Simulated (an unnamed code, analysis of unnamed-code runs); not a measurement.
# LiCl (Fm-3m): the host for defect calculations, part 2 of 2

Before any defect goes in: LiCl (Fm-3m) at rest, and how it screens a charge.

unnamed code; plane-wave PAW DFT, LDA; relaxation of the host's cell and atoms (the session's first sound run).

So far, mean electronic dielectric tensor: step 3 (dielectric tensors of the host) 3.15.

The structure was built from a prototype and need not be the compound's stable phase.

### 4. Primitive cell on a dense mesh

A dense mesh gives the host's converged energy, against which the supercell's sampling is tested.

This step: plane-wave PAW DFT, LDA; single point of the host's primitive cell on a dense mesh (unnamed code).

The input, dense/input.yaml:

```yaml
crystal:
  lattice:
    - [0.0, 2.4822446798, 2.4822446798]
    - [2.4822446798, 0.0, 2.4822446798]
    - [2.4822446798, 2.4822446798, 0.0]
  atoms:
    - { symbol: Li, position: [0.0, 0.0, 0.0] }
    - { symbol: Cl, position: [0.5, 0.5, 0.5] }
basis:
  ecutwfc: 420
  xc_grid: 2
hamiltonian:
  xc: lda
kpoints:
  mp_grid: { grid: [9, 9, 9] }
scf:
  occupations: { method: fermi_dirac, width: 0.01 }
  max_iter: 80
```

The run is started by

```bash
$ dft run input.yaml --threads 4 --pin off --max-ram 7536MiB --backend cpu --events-out ev --progress --plain --runs-dir out
```

Numbers of over 12 decimals in the logs are rounded to 6 here.

The log of the run:

```text
[...]
Crystal: 2 atoms, lattice volume = 30.589 Å³
Basis set: ecut = 420 eV, 609 PW (Γ), exchange–correlation on 48×48×48 points (8 copies of the dense FFT grid, shifted against one another)
Bands: 9, of which v1, the nominal top of the filled ones, is band 5 counted from 1 (4 counted from 0)
Symmetry: 48 space group operations
[...]
k-points: 35 of 729
[...]
SCF iter   1: F=—  HF=-1249.484364 eV  |F-HF|=—  |Δ(HF+E_count)|=         —  Δρ=7.20e-3  dr2=1.14e-2  ethr=1.77e-3  ⟨swp⟩=4.9  Hψ=2182  notcnv=0
[...]
SCF iter   6: F=-1249.476414 eV  HF=-1249.476414 eV  |F-HF|=3.41e-12  |Δ(HF+E_count)|=   1.42e-9  Δρ=5.40e-7  dr2=2.33e-11  ethr=6.23e-11  ⟨swp⟩=1.0  Hψ=896  notcnv=0
SCF 1 converged in 6 iterations: F = -1249.476414 eV  dr2 = 2.33e-11
[...]
SCF converged after 6 iterations
Free energy (F): -1249.476414 eV
[...]
Internal energy: -1249.476414 eV  (E = F + TS)
E sigma→0 (E₀):  -1249.476414 eV
Fermi energy:    5.666207 eV
[...]
```

The job ended after 0.74 s (4 threads of Arm Neoverse V2, shared host; peak memory 0.25 GiB; 1.1 s of CPU time).

### 5. Self-consistent run

This step: plane-wave PAW DFT, LDA; single point of the defect-free supercell, a test of its k-points (unnamed code).

System of this step: LiCl (Fm-3m). The cell holds 64 atoms: 32 Li and 32 Cl. Cell: a = 9.929 Å, b = 9.929 Å, c = 9.929 Å, α = 90.0°, β = 90.0°, γ = 90.0°.

The input, pristine.sampling/input.yaml:

```yaml
crystal:
  lattice:
    - [9.9289787193, 0.0, 0.0]
    - [0.0, 9.9289787193, 0.0]
    - [0.0, 0.0, 9.9289787193]
  atoms:
    - { symbol: Li, position: [0.0, 0.0, 0.0] }
    - { symbol: Li, position: [0.0, 0.25, 0.25] }
    - { symbol: Li, position: [0.25, 0.0, 0.25] }
    - { symbol: Li, position: [0.25, 0.25, 0.0] }
    - { symbol: Cl, position: [0.0, 0.0, 0.25] }
    - { symbol: Cl, position: [0.0, 0.25, 0.0] }
    - { symbol: Cl, position: [0.25, 0.0, 0.0] }
    - { symbol: Cl, position: [0.25, 0.25, 0.25] }
    - { symbol: Li, position: [0.0, 0.0, 0.5] }
    - { symbol: Li, position: [0.0, 0.25, 0.75] }
    - { symbol: Li, position: [0.25, 0.0, 0.75] }
    - { symbol: Li, position: [0.25, 0.25, 0.5] }
    - { symbol: Cl, position: [0.0, 0.0, 0.75] }
    - { symbol: Cl, position: [0.0, 0.25, 0.5] }
    - { symbol: Cl, position: [0.25, 0.0, 0.5] }
    - { symbol: Cl, position: [0.25, 0.25, 0.75] }
    - { symbol: Li, position: [0.0, 0.5, 0.0] }
    - { symbol: Li, position: [0.0, 0.75, 0.25] }
    - { symbol: Li, position: [0.25, 0.5, 0.25] }
    - { symbol: Li, position: [0.25, 0.75, 0.0] }
    - { symbol: Cl, position: [0.0, 0.5, 0.25] }
    - { symbol: Cl, position: [0.0, 0.75, 0.0] }
    - { symbol: Cl, position: [0.25, 0.5, 0.0] }
    - { symbol: Cl, position: [0.25, 0.75, 0.25] }
    - { symbol: Li, position: [0.0, 0.5, 0.5] }
    - { symbol: Li, position: [0.0, 0.75, 0.75] }
    - { symbol: Li, position: [0.25, 0.5, 0.75] }
    - { symbol: Li, position: [0.25, 0.75, 0.5] }
    - { symbol: Cl, position: [0.0, 0.5, 0.75] }
    - { symbol: Cl, position: [0.0, 0.75, 0.5] }
    - { symbol: Cl, position: [0.25, 0.5, 0.5] }
    - { symbol: Cl, position: [0.25, 0.75, 0.75] }
    - { symbol: Li, position: [0.5, 0.0, 0.0] }
    - { symbol: Li, position: [0.5, 0.25, 0.25] }
    - { symbol: Li, position: [0.75, 0.0, 0.25] }
    - { symbol: Li, position: [0.75, 0.25, 0.0] }
    - { symbol: Cl, position: [0.5, 0.0, 0.25] }
    - { symbol: Cl, position: [0.5, 0.25, 0.0] }
    - { symbol: Cl, position: [0.75, 0.0, 0.0] }
    - { symbol: Cl, position: [0.75, 0.25, 0.25] }
    - { symbol: Li, position: [0.5, 0.0, 0.5] }
    - { symbol: Li, position: [0.5, 0.25, 0.75] }
    - { symbol: Li, position: [0.75, 0.0, 0.75] }
    - { symbol: Li, position: [0.75, 0.25, 0.5] }
    - { symbol: Cl, position: [0.5, 0.0, 0.75] }
    - { symbol: Cl, position: [0.5, 0.25, 0.5] }
    - { symbol: Cl, position: [0.75, 0.0, 0.5] }
    - { symbol: Cl, position: [0.75, 0.25, 0.75] }
    - { symbol: Li, position: [0.5, 0.5, 0.0] }
    - { symbol: Li, position: [0.5, 0.75, 0.25] }
    - { symbol: Li, position: [0.75, 0.5, 0.25] }
    - { symbol: Li, position: [0.75, 0.75, 0.0] }
    - { symbol: Cl, position: [0.5, 0.5, 0.25] }
    - { symbol: Cl, position: [0.5, 0.75, 0.0] }
    - { symbol: Cl, position: [0.75, 0.5, 0.0] }
    - { symbol: Cl, position: [0.75, 0.75, 0.25] }
    - { symbol: Li, position: [0.5, 0.5, 0.5] }
    - { symbol: Li, position: [0.5, 0.75, 0.75] }
    - { symbol: Li, position: [0.75, 0.5, 0.75] }
    - { symbol: Li, position: [0.75, 0.75, 0.5] }
    - { symbol: Cl, position: [0.5, 0.5, 0.75] }
    - { symbol: Cl, position: [0.5, 0.75, 0.5] }
    - { symbol: Cl, position: [0.75, 0.5, 0.5] }
    - { symbol: Cl, position: [0.75, 0.75, 0.75] }
basis:
  ecutwfc: 420
  xc_grid: 2
hamiltonian:
  xc: lda
kpoints:
  mp_grid: { grid: [1, 1, 1] }
scf:
  occupations: { method: fermi_dirac, width: 0.01 }
  max_iter: 80
```

The log of the run:

```text
[...]
Crystal: 64 atoms, lattice volume = 978.845 Å³
Basis set: ecut = 420 eV, 19213 PW (Γ), exchange–correlation on 144×144×144 points (8 copies of the dense FFT grid, shifted against one another)
Bands: 224, of which v1, the nominal top of the filled ones, is band 160 counted from 1 (159 counted from 0)
Symmetry: 1536 space group operations
[...]
k-points: 1
[...]
SCF iter   1: F=—  HF=-39982.755461 eV  |F-HF|=—  |Δ(HF+E_count)|=         —  Δρ=6.84e-3  dr2=2.92e-1  ethr=1.77e-3  ⟨swp⟩=7.0  Hψ=829  notcnv=0  defer=22
[...]
SCF iter   3: F=—  HF=-39982.525833 eV  |F-HF|=—  |Δ(HF+E_count)|=   4.06e-2  Δρ=4.95e-4  dr2=1.78e-3  ethr=2.18e-5  ⟨swp⟩=2.0  Hψ=330  notcnv=0  defer=21
automatic band count: iteration 3 solves 186 bands in place of 224: the levels show a gap, and the empty bands left out lie too high to hold charge; the band table lists the bands solved (type scf.n_extra_bands for more)
SCF iter   4: F=—  HF=-39982.525644 eV  |F-HF|=—  |Δ(HF+E_count)|=   1.89e-4  Δρ=8.34e-5  dr2=3.93e-5  ethr=5.58e-7  ⟨swp⟩=2.0  Hψ=292  notcnv=0  defer=21
[...]
SCF iter   6: F=-39982.526597 eV  HF=-39982.526597 eV  |F-HF|=2.83e-9  |Δ(HF+E_count)|=   8.34e-7  Δρ=9.38e-7  dr2=6.21e-9  ethr=3.06e-10  ⟨swp⟩=2.0  Hψ=350  notcnv=0
SCF 1 converged in 6 iterations: F = -39982.526597 eV  dr2 = 6.21e-9
[...]
SCF converged after 6 iterations
Free energy (F): -39982.526597 eV
[...]
Internal energy: -39982.526597 eV  (E = F + TS)
E sigma→0 (E₀):  -39982.526597 eV
Fermi energy:    5.647259 eV
[...]
```

Wall time 2.5 s (4 threads); peak memory 0.86 GiB; 8.9 s of CPU time.

This step gave:

| Quantity | Value |
| --- | --- |
| energy over dense mesh | 0.01123 eV/atom |

### 6. Summary of results

| Item | Value |
| --- | --- |
| primitive cell vectors, lengths | 3.510, 3.510, 3.510 Å |
| electronic dielectric constant | 3.15 |
| static dielectric constant | 9.36 |
| gap on the k-mesh of the response run (PBEsol) | 6.63 eV |
| energy an atom at the zone centre alone less that on the dense mesh | 0.011 eV |

What this shows: Step 2: The cell shrank by 5.9 % in volume. The k-mesh can miss the band edges, so this gap is an upper bound at this level. All at zero temperature.

[Logs are printed without paths, hosts, clocks, repeated set-up lines and the standing remarks that a program may print on its own settings, such as how far it seeks lower states.]

[Hosts, paths, dates, database ids (printed as entryN), source tags and the programs' standing remarks are cut or masked in the printed files.]

[Runs of the host that timed out are not shown.]

[For some hosts the program warned that the k-mesh of the response run may be too coarse for force constants and the static dielectric constant; such warnings are not always shown.]
